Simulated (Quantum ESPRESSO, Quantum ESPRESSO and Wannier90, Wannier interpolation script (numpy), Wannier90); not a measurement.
# Al2Au: Hall response under strain

Aim: follow the Hall conductivities of Al2Au as the cell is strained.

Calculated with Quantum ESPRESSO and Wannier90; PBE, plane waves, spinors with spin–orbit coupling; Wannier interpolation.

**1. Set-up**

It takes space group Fm-3m (No. 225, cubic). Conventional cell: a = 6.000 Å, b = 6.000 Å, c = 6.000 Å, α = 90.00°, β = 90.00°, γ = 90.00°. Al has 4 Au at 2.60 Å nearest. Au has 8 Al at 2.60 Å nearest. Farther neighbours are not listed.

The cell is taken from the Crystallography Open Database. 

**2. SCF on spinors, Quantum ESPRESSO**

A spin Hall current needs spin–orbit coupling here, so the states are spinors from the start. The run fixes the density and the energy scale for the windows of the Wannier step.

scf.in

```
&control
  calculation = 'scf', prefix = 'w', outdir = './tmp', pseudo_dir = './pseudo'
/
&system
  ibrav = 0, nat = 3, ntyp = 2
  ecutwfc = 65
  occupations = 'smearing', smearing = 'fd', degauss = 0.003675
  nbnd = 45
  noncolin = .true., lspinorb = .true.
/
&electrons
  conv_thr = 1e-09, mixing_beta = 0.4, mixing_mode = 'plain', electron_maxstep = 100
/
CELL_PARAMETERS angstrom
 0.00000000 3.00000000 3.00000000
 3.00000000 0.00000000 3.00000000
 3.00000000 3.00000000 0.00000000
ATOMIC_SPECIES
 Al 1.0 Al.upf
 Au 1.0 Au.upf
ATOMIC_POSITIONS crystal
 Al 0.25000000 0.25000000 0.25000000
 Al 0.75000000 0.75000000 0.75000000
 Au 0.00000000 0.00000000 0.00000000
K_POINTS automatic
 6 6 6 0 0 0
```

Launch:

```sh
> OMP_NUM_THREADS=1 mpirun -n 4 pw.x -nk 4 -in scf.in > scf.out
```

Output:

```text
[excerpt: banner, timings and solver notes left out]
Program PWSCF v.7.5 starts
     bravais-lattice index     =            0
     lattice parameter (alat)  =       8.0174  a.u.
     unit-cell volume          =     364.4101 (a.u.)^3
     number of atoms/cell      =            3
     number of atomic types    =            2
     number of electrons       =        25.00
     number of Kohn-Sham states=           45
[...]
Called by electrons:
     Called by c_bands:
     Called by *egterg:
     Called by h_psi:
                                        0.00s GPU  (     157 calls)
     General routines
     Parallel routines
=------------------------------------------------------------------------------=
   JOB DONE.
=------------------------------------------------------------------------------=
=------------------------------------------------------------------------------=
   JOB DONE.
=------------------------------------------------------------------------------=
[key lines of the parts left out:]
!    total energy              =    -304.78210606 Ry
the Fermi energy is    11.3074 ev
convergence has been achieved in   9 iterations
```

It took 29 s on 4 MPI ranks of Arm Neoverse V1, shared host; 1.9 min of CPU time.

Numbers from this step:

* Fermi energy: 11.31 eV

The run, held to time reversal, converged; its Fermi energy lies at 11.31 eV on this program's zero.

**3. Non-self-consistent run**

This interface needs every point of a uniform mesh, without symmetry, and many empty states for the outer window.

nscf.in

```
&control
  calculation = 'nscf', prefix = 'w', outdir = './tmp', pseudo_dir = './pseudo', verbosity = 'low'
/
&system
  ibrav = 0, nat = 3, ntyp = 2
  ecutwfc = 65
  occupations = 'smearing', smearing = 'fd', degauss = 0.003675
  nbnd = 78
  noncolin = .true., lspinorb = .true.
  nosym = .true., noinv = .true.
/
&electrons
  conv_thr = 1e-09, mixing_beta = 0.4, mixing_mode = 'plain', electron_maxstep = 100, diago_full_acc = .true.
/
CELL_PARAMETERS angstrom
 0.00000000 3.00000000 3.00000000
 3.00000000 0.00000000 3.00000000
 3.00000000 3.00000000 0.00000000
ATOMIC_SPECIES
 Al 1.0 Al.upf
 Au 1.0 Au.upf
ATOMIC_POSITIONS crystal
 Al 0.25000000 0.25000000 0.25000000
 Al 0.75000000 0.75000000 0.75000000
 Au 0.00000000 0.00000000 0.00000000
K_POINTS crystal
64
 0.0000000000 0.0000000000 0.0000000000 0.01562500
 0.0000000000 0.0000000000 0.2500000000 0.01562500
 0.0000000000 0.0000000000 0.5000000000 0.01562500
 ... (the rest of the uniform mesh)
```

Launch:

```sh
> OMP_NUM_THREADS=1 mpirun -n 4 pw.x -nk 4 -in nscf.in > nscf.out
```

Output:

```text
[excerpt: banner, timings and solver notes left out]
[banner, memory and clock lines left out]
     bravais-lattice index     =            0
     lattice parameter (alat)  =       8.0174  a.u.
     unit-cell volume          =     364.4101 (a.u.)^3
     number of atoms/cell      =            3
     number of atomic types    =            2
     number of electrons       =        25.00
     number of Kohn-Sham states=           78
     kinetic-energy cutoff     =      65.0000  Ry
     charge density cutoff     =     260.0000  Ry
[...]
22.0043  22.0043  22.1372  22.1372  22.7338  22.7338  25.0465  25.0465
    27.0987  27.0987  27.2943  27.2943  27.5918  27.5918  32.6200  32.6200
    32.7142  32.7142  32.7336  32.7336  33.7172  33.7172  33.7668  33.7668
    35.0204  35.0204  35.7546  35.7546  35.9271  35.9271  37.3796  37.3796
    37.4062  37.4062  37.5511  37.5511  40.0723  40.0723
     the Fermi energy is    11.6050 ev
     (compare with:    11.3074 eV, computed in scf)
     XML data file, pseudopotentials, collected wavefunctions
                                        0.00s GPU  (    1048 calls)
                                        0.00s GPU  (    1048 calls)
```

Elapsed: 3.8 min, on 4 MPI ranks; 15 min of CPU time.

**4. Overlaps, projections and spin matrices**

Overlaps between neighbouring points give spreads and the position operator; the spin matrices serve the spin current.

pw2wan.in

```
&inputpp
  outdir = './tmp', prefix = 'w', seedname = 'w'
  write_mmn = .true., write_amn = .true., write_spn = .true., spn_formatted = .true.
/
```

Launch:

```sh
> OMP_NUM_THREADS=1 mpirun -n 4 pw2wannier90.x -in pw2wan.in > pw2wannier90.out
```

Output:

```text
[excerpt: banner, timings and solver notes left out]
[banner, memory and clock lines left out]
     Reading nscf_save data
     ./tmp/w.save/
     IMPORTANT: XC functional enforced from input :
     Exchange-correlation= PBE
                           (   1   4   3   4   0   0   0)
     Any further DFT definition will be discarded
     Please, verify this is what you really want
     Reading collected, re-writing distributed wavefunctions
      Spin CASE ( non-collinear )
  Wannier mode is: standalone
  -----------------
  *** Reading nnkp
  -----------------
[...]
0.353553    0.353553    0.353553  1  1  1    1.000000
[... cut ...]
  *** Compute  A projections
  Number of local k points =       64
  AMN calculated
  ---------------
  *** Compute  M
  ---------------
  Number of local k points =       64
  MMN calculated
  ------------------
  *** Compute  Spin
  ------------------
  Number of local k points =       64
  SPIN calculated
  *** Orbital terms are not computed
  *** SHC terms are not computed
  ----------------
  *** Write bands
  ----------------
  *** Plot info is not printed
  *** Parity info is not printed
  ------------
  *** Stop pp
  ------------
     Internal routines:
     Internal routines:
```

It took 39 s on 4 MPI ranks; 2.6 min of CPU time.

**5. Wannier90**

The subspace is chosen for smoothness across the zone with the frozen states kept; with no localisation steps the functions are the projections of the trial orbitals on that subspace.

w.win

```
num_wann = 34
num_bands = 70
exclude_bands = 1-8
dis_win_max = 38.72
dis_froz_max = 14.31
dis_num_iter = 100
dis_conv_tol = 1e-7
dis_mix_ratio = 0.8
num_iter = 0
conv_tol = 1e-6
conv_window = 4
num_print_cycles = 50
guiding_centres = true
spinors = true
spn_formatted = true
write_u_matrices = true
begin projections
f=0.250000,0.250000,0.250000:s;p
f=0.750000,0.750000,0.750000:s;p
f=0.000000,0.000000,0.000000:s;p;d
end projections
begin unit_cell_cart
ang
 0.00000000 3.00000000 3.00000000
 3.00000000 0.00000000 3.00000000
 3.00000000 3.00000000 0.00000000
end unit_cell_cart
begin atoms_frac
Al 0.25000000 0.25000000 0.25000000
Al 0.75000000 0.75000000 0.75000000
Au 0.00000000 0.00000000 0.00000000
end atoms_frac
mp_grid = 4 4 4
begin kpoints
 0.0000000000 0.0000000000 0.0000000000
 0.0000000000 0.0000000000 0.2500000000
 0.0000000000 0.0000000000 0.5000000000
 ... (the rest of the uniform mesh)
end kpoints
```

Launch:

```sh
> OMP_NUM_THREADS=1 mpirun -n 4 wannier90.x w > wannier90.out
```

Output:

```text
[excerpt: banners, tables of k-points and intermediate centres left out]
                                    SYSTEM
                                    ------
                              Lattice Vectors (Ang)
                    a_1     0.000000   3.000000   3.000000
                    a_2     3.000000   0.000000   3.000000
                    a_3     3.000000   3.000000   0.000000
                   Unit Cell Volume:      54.00000  (Ang^3)
                        Reciprocal-Space Vectors (Ang^-1)
                    b_1    -1.047198   1.047198   1.047198
[...]
 All done: wannier90 exiting
```

Wannier90's subspace iteration was stopped at its cap, which is common practice; the check of the interpolation is the first test of the model.

Read from the output:

- gauge-invariant spread: 32.49 Å²
- diagonal spread: 0.02800 Å²
- off-diagonal spread: 32.82 Å²
- total spread: 65.33 Å²

Interpolated by postw90 (geninterp) along a path through the zone, the model misses the run's bands near the Fermi energy by 74 meV r.m.s. (234 meV at most).

**6. Interpolation on dense meshes**

Now the model is summed over the zone. Several meshes show the convergence; the finer ones use the symmetry of the state to skip equivalent points.

A script takes Wannier90's subspace and gauge as they are, with no iterations of its own, and reads the exact spin matrices. Pairs of states closer than 0.02 eV are damped in the spin and orbital sums (the key broadening serves the optics alone). Meshes are rounded to multiples of the Wannier mesh, and the results are averaged over the point group, which imposes its zeros and equalities. The key l_leaves_out drops the listed p shells from the orbital operator. 

berry.in

```
seed = w
model = wannier90
reduce_mesh = true
fermi_energy = 11.30742
temperature = 300
threads = 4
electrons = 17
meshes = 24 24 24  48 48 48  72 72 72
outer_window = 0.53 38.72
frozen_window = 0.53 14.31
l_leaves_out = 6  # p shells of the metals
broadening = 0.1
```

Launch:

```sh
> python berry.py berry.in
```

Output:

```text
Wannier interpolation of Berry-phase quantities

 bands 70, functions 34, k-points 64 (4 4 4), neighbours 8
 states in the outer window: 64 to 68; frozen: 16 to 22
 subspace: Omega_I = 32.4850 A^2 [...]; least singular value of the projections 1.99e-01; [...]; share on the trial orbitals 0.8664
 total spread 65.3347 A^2
   n      centre (A)                     spread (A^2)
   1    1.5000    1.5000    1.5000     1.8296
   2    1.5000    1.5000    1.5000     1.8296
   3    1.5000    1.5000    1.5000     2.0510
   4    1.5000    1.5000    1.5000     2.0510
   5    1.5000    1.5000    1.5000     2.0510
   6    1.5000    1.5000    1.5000     2.0510
[...]
sums are averaged over 96 operations of the point group (48 with time reversal)
 Fermi level of the model for 17 electrons at 300 K: 11.2191 eV (-88 meV from the typed one)
 model ready after 4 s

 anomalous Hall conductivity at the Fermi level (S/cm)
   mesh            T = 0: yz          zx          xy    |  T: yz          zx          xy       seconds   points summed
   24   24   24          0.0         0.0         0.0  |         0.0         0.0         0.0      10.6     13824
   48   48   48          0.0         0.0         0.0  |         0.0         0.0         0.0       3.6      4608
   72   72   72          0.0         0.0         0.0  |         0.0         0.0         0.0       9.4     12480
 mesh 24 24 24: spin Hall z:xy x:yz y:zx     535.8     535.8     535.8; orbital     -82.9     -82.9     -82.9; Nernst   0.000   0.000   0.000
 mesh 48 48 48: spin Hall z:xy x:yz y:zx     537.3     537.3     537.3; orbital     -83.8     -83.8     -83.8; Nernst   0.000   0.000   0.000
 mesh 72 72 72: spin Hall z:xy x:yz y:zx     537.6     537.6     537.6; orbital     -84.4     -84.4     -84.4; Nernst   0.000   0.000   0.000
 largest part removed by the averaging on the shifted mesh 24 24 24 (noise of model and mesh): ahc 0, shc 4, ohc 9

 at the Fermi level, T = 300 K: states below 17.001, density of states 0.861 /eV a cell
[...]
plasma energies xx yy zz (eV):    7.092    7.092    7.092
[...]
spin Hall conductivity ((hbar/e) S/cm); rows current, columns field
   x         0.0        0.0        0.0
             0.0        0.0      537.6
             0.0     -537.6        0.0
   y         0.0        0.0     -537.6
             0.0        0.0        0.0
           537.6        0.0        0.0
   z         0.0      537.6        0.0
          -537.6        0.0        0.0
             0.0        0.0        0.0
 orbital (atom-centred) Hall conductivity ((hbar/e) S/cm); rows current, columns field
   x         0.0        0.0        0.0
             0.0        0.0      -84.4
             0.0       84.4        0.0
   y         0.0        0.0       84.4
             0.0        0.0        0.0
           -84.4        0.0        0.0
   z         0.0      -84.4        0.0
            84.4        0.0        0.0
             0.0        0.0        0.0
[...]
done after 27 s
```

Run time: 28 s. Hardware: 4 threads; peak memory 0.38 GiB; 1.7 min of CPU time.

The model misses the run's bands near the Fermi energy by more than 50 meV r.m.s. or 400 meV, so its sums are not taken as properties.

Numbers from this step:

```
least singular value of the projections            : 0.1994
miss along the path near the Fermi energy, r.m.s.  : 0.0741 eV
miss along the path near the Fermi energy, largest : 0.2337 eV
```

**7. The state with spin–orbit coupling, Quantum ESPRESSO**

The cell is changed (volume strain -0.060, counted from the unstrained cell), and the chain is run anew.

The cell differs from the one that the last finished run ended in (a 4.243 → 4.156 Å, b 4.243 → 4.156 Å, c 4.243 → 4.156 Å).

Edit scf.in of step 2 so:

```diff
@@ -14,5 +14,5 @@
 CELL_PARAMETERS angstrom
- 0.00000000 3.00000000 3.00000000
- 3.00000000 0.00000000 3.00000000
- 3.00000000 3.00000000 0.00000000
+ 0.00000000 2.93875833 2.93875833
+ 2.93875833 0.00000000 2.93875833
+ 2.93875833 2.93875833 0.00000000
 ATOMIC_SPECIES
```

Launch:

```sh
> OMP_NUM_THREADS=1 mpirun -n 4 pw.x -nk 4 -in scf.in > scf.out
```

Output:

```text
[excerpt: banner, timings and solver notes left out]
[banner, memory and clock lines left out]
     bravais-lattice index     =            0
     lattice parameter (alat)  =       7.8538  a.u.
     unit-cell volume          =     342.5455 (a.u.)^3
     number of atoms/cell      =            3
     number of atomic types    =            2
     number of electrons       =        25.00
     number of Kohn-Sham states=           45
[...]
The total energy is F=E-TS. E is the sum of the following terms:
     one-electron contribution =    -165.07636429 Ry
     hartree contribution      =      90.10314120 Ry
     xc contribution           =     -55.12139725 Ry
     ewald contribution        =    -174.67699193 Ry
     convergence has been achieved in  10 iterations
     XML data file, charge density, pseudopotentials, collected wavefunctions
                                        0.00s GPU  (     158 calls)
                                        0.00s GPU  (     158 calls)
[key lines of the parts left out:]
!    total energy              =    -304.77228802 Ry
the Fermi energy is    12.2841 ev
```

Wall time 31 s (4 MPI ranks).

Read from the output:

| Item | Value |
| --- | --- |
| Fermi energy | 12.28 eV |

The run, held to time reversal, converged; its Fermi energy lies at 12.28 eV on this program's zero.

(Continued in part 2 of 2.)

[Logs and program files are shortened in this print: banners, set-up blocks, solver, clock and traceback lines can be left out without a mark of their own.]

[Logs are printed without paths, hosts, clocks, repeated set-up lines and the standing remarks that a program may print on its own settings, such as how far it seeks lower states.]

[Hosts, paths, dates, database ids (printed as entryN), source tags and the programs' standing remarks are cut or masked in the printed files.]

[Where a cell is said to come from a database of computed structures, the database is the Materials Project.]

[Lattice constants of own cells that a recipe calls measured were typed without a cited source.]
